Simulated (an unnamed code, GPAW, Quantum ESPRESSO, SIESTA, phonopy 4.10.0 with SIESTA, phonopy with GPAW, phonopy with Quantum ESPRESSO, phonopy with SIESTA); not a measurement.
# CO2 (I-42d): frozen phonons in the unit cell, part 2 of 2

Is this structure of CO2 (I-42d) stable at the zone centre, and do the programs agree?

Quantum ESPRESSO 7.5; DFT LDA, scalar-relativistic, plane waves, JTH PAW pseudopotentials (first level; the others are named where they enter).

So far, highest optical zone-centre mode (no LO-TO term) (cm⁻¹): step 5 (force constants by phonopy, Quantum ESPRESSO LDA (own cell)) 1119; step 8 (force constants by phonopy, GPAW LDA (own cell)) 1116.

## Step 10: The level's own cell, SIESTA LDA DZP

A level has its own equilibrium cell, which is sought here; levels that aren't relaxed below take the first one's cell. Strictly confined atomic orbitals (DZP) keep the basis small; forces then carry an error of the basis and a ripple from the real-space grid.

This step: DFT LDA, numerical atomic orbitals (DZP), PseudoDojo norm-conserving pseudopotentials converted to PSML (SIESTA 5.4.2).

relax.py reads:

```python
import os
import numpy as np
from ase.io import read, write
from ase.units import Rydberg
from ase.calculators.siesta import Siesta
from ase.calculators.siesta.parameters import Species
from ase.constraints import FixSymmetry
from ase.optimize import BFGS
from ase.filters import FrechetCellFilter

def calculator(label):
    return Siesta(label='siesta', directory=label, command='mpirun -n 4 siesta < PREFIX.fdf > PREFIX.out', xc='PW92', basis_set='DZP',
                  energy_shift=0.005 * Rydberg, mesh_cutoff=800 * Rydberg, spin='non-polarized', pseudo_path=os.path.abspath('pseudo'), symlink_pseudos=True,
                  species=[Species(symbol=e, basis_set='DZP', pseudopotential=e + '.psml') for e in ['C', 'O']],
                  fdf_arguments={'kgrid.MonkhorstPack': ['8 0 0 0.0', '0 8 0 0.0', '0 0 8 0.0'], 'SCF.DM.Tolerance': 1e-6, 'MaxSCFIterations': 200, 'SCF.MustConverge': True,
                                 'ElectronicTemperature': '0.01 eV', 'SCF.Mixer.Weight': 0.2, 'SCF.Mixer.History': 8, 'Diag.ParallelOverK': True,
                                 'Grid.CellSampling': ['0.5 0.5 0.0', '0.5 0.0 0.5', '0.0 0.5 0.5']})

atoms = read('POSCAR')
atoms.set_constraint(FixSymmetry(atoms, symprec=1e-3))
atoms.calc = calculator('relax')
opt = BFGS(FrechetCellFilter(atoms), trajectory='relax.traj')
if not opt.run(fmax=0.002, steps=80):
    raise RuntimeError('relaxation not converged')
print('cell', atoms.cell.cellpar().round(4), 'volume per atom', round(atoms.get_volume() / len(atoms), 4))
```

POSCAR reads:

```
C  O 
 1.0000000000000000
    -1.9340953999999999    1.9340953999999990    2.9434027999999994
     1.9340953999999999   -1.9340953999999997    2.9434027999999999
     1.9340953999999999    1.9340953999999997   -2.9434027999999999
 C   O  
   2   4
Direct
  0.7500000000000000  0.2500000000000000  0.5000000000000001
  0.0000000000000000  0.0000000000000000  0.0000000000000000
  0.7063230000000000  0.1250000000000000  0.0813230000000000
  0.0436770000000001  0.6249999999999999  0.9186769999999999
  0.3749999999999999  0.2936770000000001  0.4186770000000000
  0.8750000000000000  0.9563230000000000  0.5813229999999999
```

The run is started by

```
> python relax.py
```

Relaxation path:

```csv
step,energy less that of the first step (eV),largest force (eV/Å),volume (Å³)
1,0.0000,0.6247,44.04
2,-0.0196,0.3617,44.12
3,-0.0292,0.0115,44.21
4,-0.0293,0.0077,44.20
5,-0.0308,0.0395,43.94
6,-0.0310,0.0239,43.86
7,-0.0311,0.0050,43.82
8,-0.0312,0.0068,43.82
9,-0.0313,0.0259,43.82
10,-0.0315,0.0319,43.84
11,-0.0317,0.0191,43.89
12,-0.0317,0.0050,43.90
13,-0.0317,0.0005,43.91
```

```csv
"conventional cell, symmetrised",before,after,change
a (Å),3.868,3.847,-0.5 %
b (Å),3.868,3.847,-0.5 %
c (Å),5.887,5.933,+0.8 %
volume (Å³/atom),7.34,7.32,-0.3 %
```

The atoms that moved most (Å, as changes of fractional coordinates times the final cell):

```
atom      dx      dy     dz  length
  O3   0.000  -0.028  0.000   0.028
  O6  -0.028   0.000  0.000   0.028
  O4   0.000   0.028  0.000   0.028
  O5   0.028   0.000  0.000   0.028
```

Final coordinates:

```cif
data_structure
_symmetry_space_group_name_H-M 'P 1'
_symmetry_Int_Tables_number 1
_cell_length_a 4.0251
_cell_length_b 4.0251
_cell_length_c 4.0251
_cell_angle_alpha 122.905
_cell_angle_beta 122.905
_cell_angle_gamma 85.038
_cell_volume 43.91
loop_
_atom_site_label
_atom_site_type_symbol
_atom_site_fract_x
_atom_site_fract_y
_atom_site_fract_z
_atom_site_occupancy
C1 C 0.75000 0.25000 0.50000 1
C2 C 0.00000 0.00000 0.00000 1
O3 O 0.69893 0.12500 0.07393 1
O4 O 0.05107 0.62500 0.92607 1
O5 O 0.37500 0.30107 0.42607 1
O6 O 0.87500 0.94893 0.57393 1
```

Numbers from this step:

| Quantity | Value |
| --- | --- |
| volume per atom | 7.318 Å³ |

Its volume is 0.3 % below that of the first level.

## Step 11: Displaced cells, SIESTA LDA DZP (own cell)

forces.py reads:

```python
import os
import numpy as np
from ase.io import read, write
from ase.units import Rydberg
from ase.calculators.siesta import Siesta
from ase.calculators.siesta.parameters import Species
from glob import glob

def calculator(label):
    return Siesta(label='siesta', directory=label, command='mpirun -n 4 siesta < PREFIX.fdf > PREFIX.out', xc='PW92', basis_set='DZP',
                  energy_shift=0.005 * Rydberg, mesh_cutoff=800 * Rydberg, spin='non-polarized', pseudo_path=os.path.abspath('pseudo'), symlink_pseudos=True,
                  species=[Species(symbol=e, basis_set='DZP', pseudopotential=e + '.psml') for e in ['C', 'O']],
                  fdf_arguments={'kgrid.MonkhorstPack': ['8 0 0 0.0', '0 8 0 0.0', '0 0 8 0.0'], 'SCF.DM.Tolerance': 1e-6, 'MaxSCFIterations': 200, 'SCF.MustConverge': True,
                                 'ElectronicTemperature': '0.01 eV', 'SCF.Mixer.Weight': 0.2, 'SCF.Mixer.History': 8, 'Diag.ParallelOverK': True,
                                 'Grid.CellSampling': ['0.5 0.5 0.0', '0.5 0.0 0.5', '0.0 0.5 0.5']})

forces = []
for name in sorted(glob('POSCAR-*')):
    atoms = read(name, format='vasp')
    atoms.calc = calculator(name.replace('POSCAR', 'disp'))
    forces.append(atoms.get_forces())
    print(name, 'energy', round(atoms.get_potential_energy(), 6), 'eV  largest force', round(float(abs(forces[-1]).max()), 5), 'eV/A', flush=True)
np.save('forces.npy', np.array(forces))
```

POSCAR reads:

```
C  O 
 1.0000000000000000
    -1.9235457000000000    1.9235457000000011    2.9667145000000001
     1.9235457000000000   -1.9235457000000000    2.9667144999999993
     1.9235457000000000    1.9235457000000000   -2.9667144999999993
 C   O  
   2   4
Direct
  0.7500000000000000  0.2500000000000001  0.5000000000000001
  0.0000000000000000 -0.0000000000000000  0.0000000000000000
  0.6989252000000001  0.1250000000000001  0.0739252000000002
  0.0510748000000002  0.6250000000000001  0.9260748000000002
  0.3750000000000000  0.3010748000000000  0.4260748000000001
  0.8750000000000001  0.9489252000000002  0.5739252000000002
```

displace.py reads:

```python
import phonopy
from phonopy.interface.calculator import read_crystal_structure, write_supercells_with_displacements

cell, info = read_crystal_structure('POSCAR', interface_mode='vasp')
ph = phonopy.Phonopy(cell, supercell_matrix=[1, 1, 1], primitive_matrix='P')
ph.generate_displacements(distance=0.02)
write_supercells_with_displacements('vasp', ph.supercell, ph.supercells_with_displacements)
ph.save('phonopy_disp.yaml')
print(len(ph.supercells_with_displacements), 'displaced supercells of', len(ph.supercell), 'atoms')
```

The run is started by

```
> python displace.py
> python forces.py
```

Worked out from the results:

| Property | Result |
| --- | --- |
| net force left over, by displaced cell | 1.80e-4, 1.70e-4, 4.10e-4, 3.50e-4, 1.80e-4, 2.50e-4 eV/Å |

The largest force components lie between 0.28 and 0.59 eV/Å.

## Step 12: Force constants by phonopy, SIESTA LDA DZP (own cell)

phonons.py reads:

```python
import numpy as np
import phonopy

ph = phonopy.load('phonopy_disp.yaml', produce_fc=False, is_nac=False)
f = np.load('forces.npy')
ph.forces = f - f.mean(axis=1, keepdims=True)
ph.produce_force_constants()
ph.symmetrize_force_constants()
ph.run_qpoints([[0, 0, 0]])
print('THz', np.round(ph.qpoints.frequencies[0], 3))
ph.set_irreps([0, 0, 0], degeneracy_tolerance=0.05)
ph.show_irreps()
```

The run is started by

```
> python phonons.py
```

Numbers from this step:

```yaml
highest_optical_zone_centre_mode_no_lo_to_term: 1121 cm⁻¹
lowest_optical_zone_centre_mode: 363.4 cm⁻¹
```

No LO-TO term; unit eigenvectors of the mass-weighted matrix. The modes at Γ (shares of kinetic energy by element, %):

```
mode  frequency (cm⁻¹)  C %  O %
   1               0.0   27   73
   2               0.0   27   73
   3               0.0   27   73
   4             363.4    2   98
   5             363.4    2   98
   6             551.7    0  100
   7             671.1    0  100
   8             703.5   36   64
   9             803.1    1   99
  10             853.2   42   58
  11             853.2   42   58
  12             945.8   48   52
  13             945.8   48   52
  14             960.8   36   64
  15            1088.7   81   19
  16            1088.7   81   19
  17            1096.3    0  100
  18            1120.6   99    1
```

The highest optical mode goes from 1118.7 cm⁻¹ in the first level to 1120.6 cm⁻¹, in a cell 0.3 % smaller.

## Step 13: Side by side: Quantum ESPRESSO LDA JTH PAW 50 (own cell) and SIESTA LDA DZP (own cell)

Modes are paired by rank here, not by symmetry.

Worked out from the results:

```
root-mean-square difference : 9.7 cm⁻¹
largest difference          : 16.08 cm⁻¹
```

The 12 of 15 modes that differ most. Frequencies side by side:

```
q (reciprocal lattice)  mode  Quantum ESPRESSO LDA JTH PAW 50 (own cell) (cm⁻¹)  SIESTA LDA DZP (own cell) (cm⁻¹)
                 0 0 0     4                                              354.8                             363.4
                 0 0 0     5                                              354.8                             363.4
                 0 0 0     7                                              658.2                             671.1
                 0 0 0     9                                                797                             803.1
                 0 0 0    10                                              865.5                             853.2
                 0 0 0    11                                              865.5                             853.2
                 0 0 0    12                                              934.3                             945.8
                 0 0 0    13                                              934.3                             945.8
                 0 0 0    14                                              949.2                             960.8
                 0 0 0    15                                               1083                              1089
                 0 0 0    16                                               1083                              1089
                 0 0 0    17                                               1112                              1096
```

The largest difference on the solved modes is 16.1 cm⁻¹, 1.4 % of the first level's highest frequency, between 1112 and 1096 cm⁻¹ as paired by rank.

## Step 14: The ladder

Results are set side by side.

Optical modes at the zone centre, no LO-TO term. Levels:

```
                                     level  volume (Å³/atom)  highest (cm⁻¹)  median (cm⁻¹)  lowest optical (cm⁻¹)  imaginary modes
Quantum ESPRESSO LDA JTH PAW 50 (own cell)              7.34            1119          865.5                  354.8                0
                   GPAW LDA 650 (own cell)             7.362            1116          864.2                  356.2                0
                 SIESTA LDA DZP (own cell)             7.318            1121          853.2                  363.4                0
```

The highest mode spans 1116.1 to 1120.6 cm⁻¹ over the rows.

## Step 15: Outcome

```
space group after relaxation                                                : I-42d
highest and lowest optical mode, Quantum ESPRESSO LDA JTH PAW 50 (own cell) : 1119 and 355 cm⁻¹
highest and lowest optical mode, GPAW LDA 650 (own cell)                    : 1116 and 356 cm⁻¹
highest and lowest optical mode, SIESTA LDA DZP (own cell)                  : 1121 and 363 cm⁻¹
highest optical zone-centre mode (no LO-TO term) (first level)              : 1119 cm⁻¹
```

In words: With Quantum ESPRESSO LDA the optical modes of CO2 at the zone centre run from 355 to 1119 cm⁻¹, so it is stable at Γ. Without the LO-TO term the highest polar mode is the transverse one. Each in its own relaxed cell, GPAW LDA 650 misses Quantum ESPRESSO LDA JTH PAW 50 by 0.42 %, and SIESTA LDA DZP, the farthest, misses it by 0.87 % of its highest frequency (root mean square). GPAW LDA 650 (own cell) and SIESTA LDA DZP (own cell) stand 0.97 % apart by the same measure. Where modes are paired by rank, a crossing of modes can hide larger changes than these shares show. No row of the table has an imaginary mode at the zone centre; other wavevectors were not solved. No LO-TO term was added to the displaced-cell results, so polar modes near Γ lack their splitting. These are harmonic frequencies at zero temperature: anharmonic shifts and linewidths and thermal expansion are left out. The unnamed code's run uses PAW files made for PBE under another functional. The structure comes from a database and need not be the phase that is stable at ambient conditions.

[Host names and launcher messages were left out of these logs when they were recorded.]

[Logs are printed without paths, hosts, clocks, repeated set-up lines and the standing remarks that a program may print on its own settings, such as how far it seeks lower states.]

[Hosts, paths, dates, database ids (printed as entryN), source tags and the programs' standing remarks are cut or masked in the printed files.]
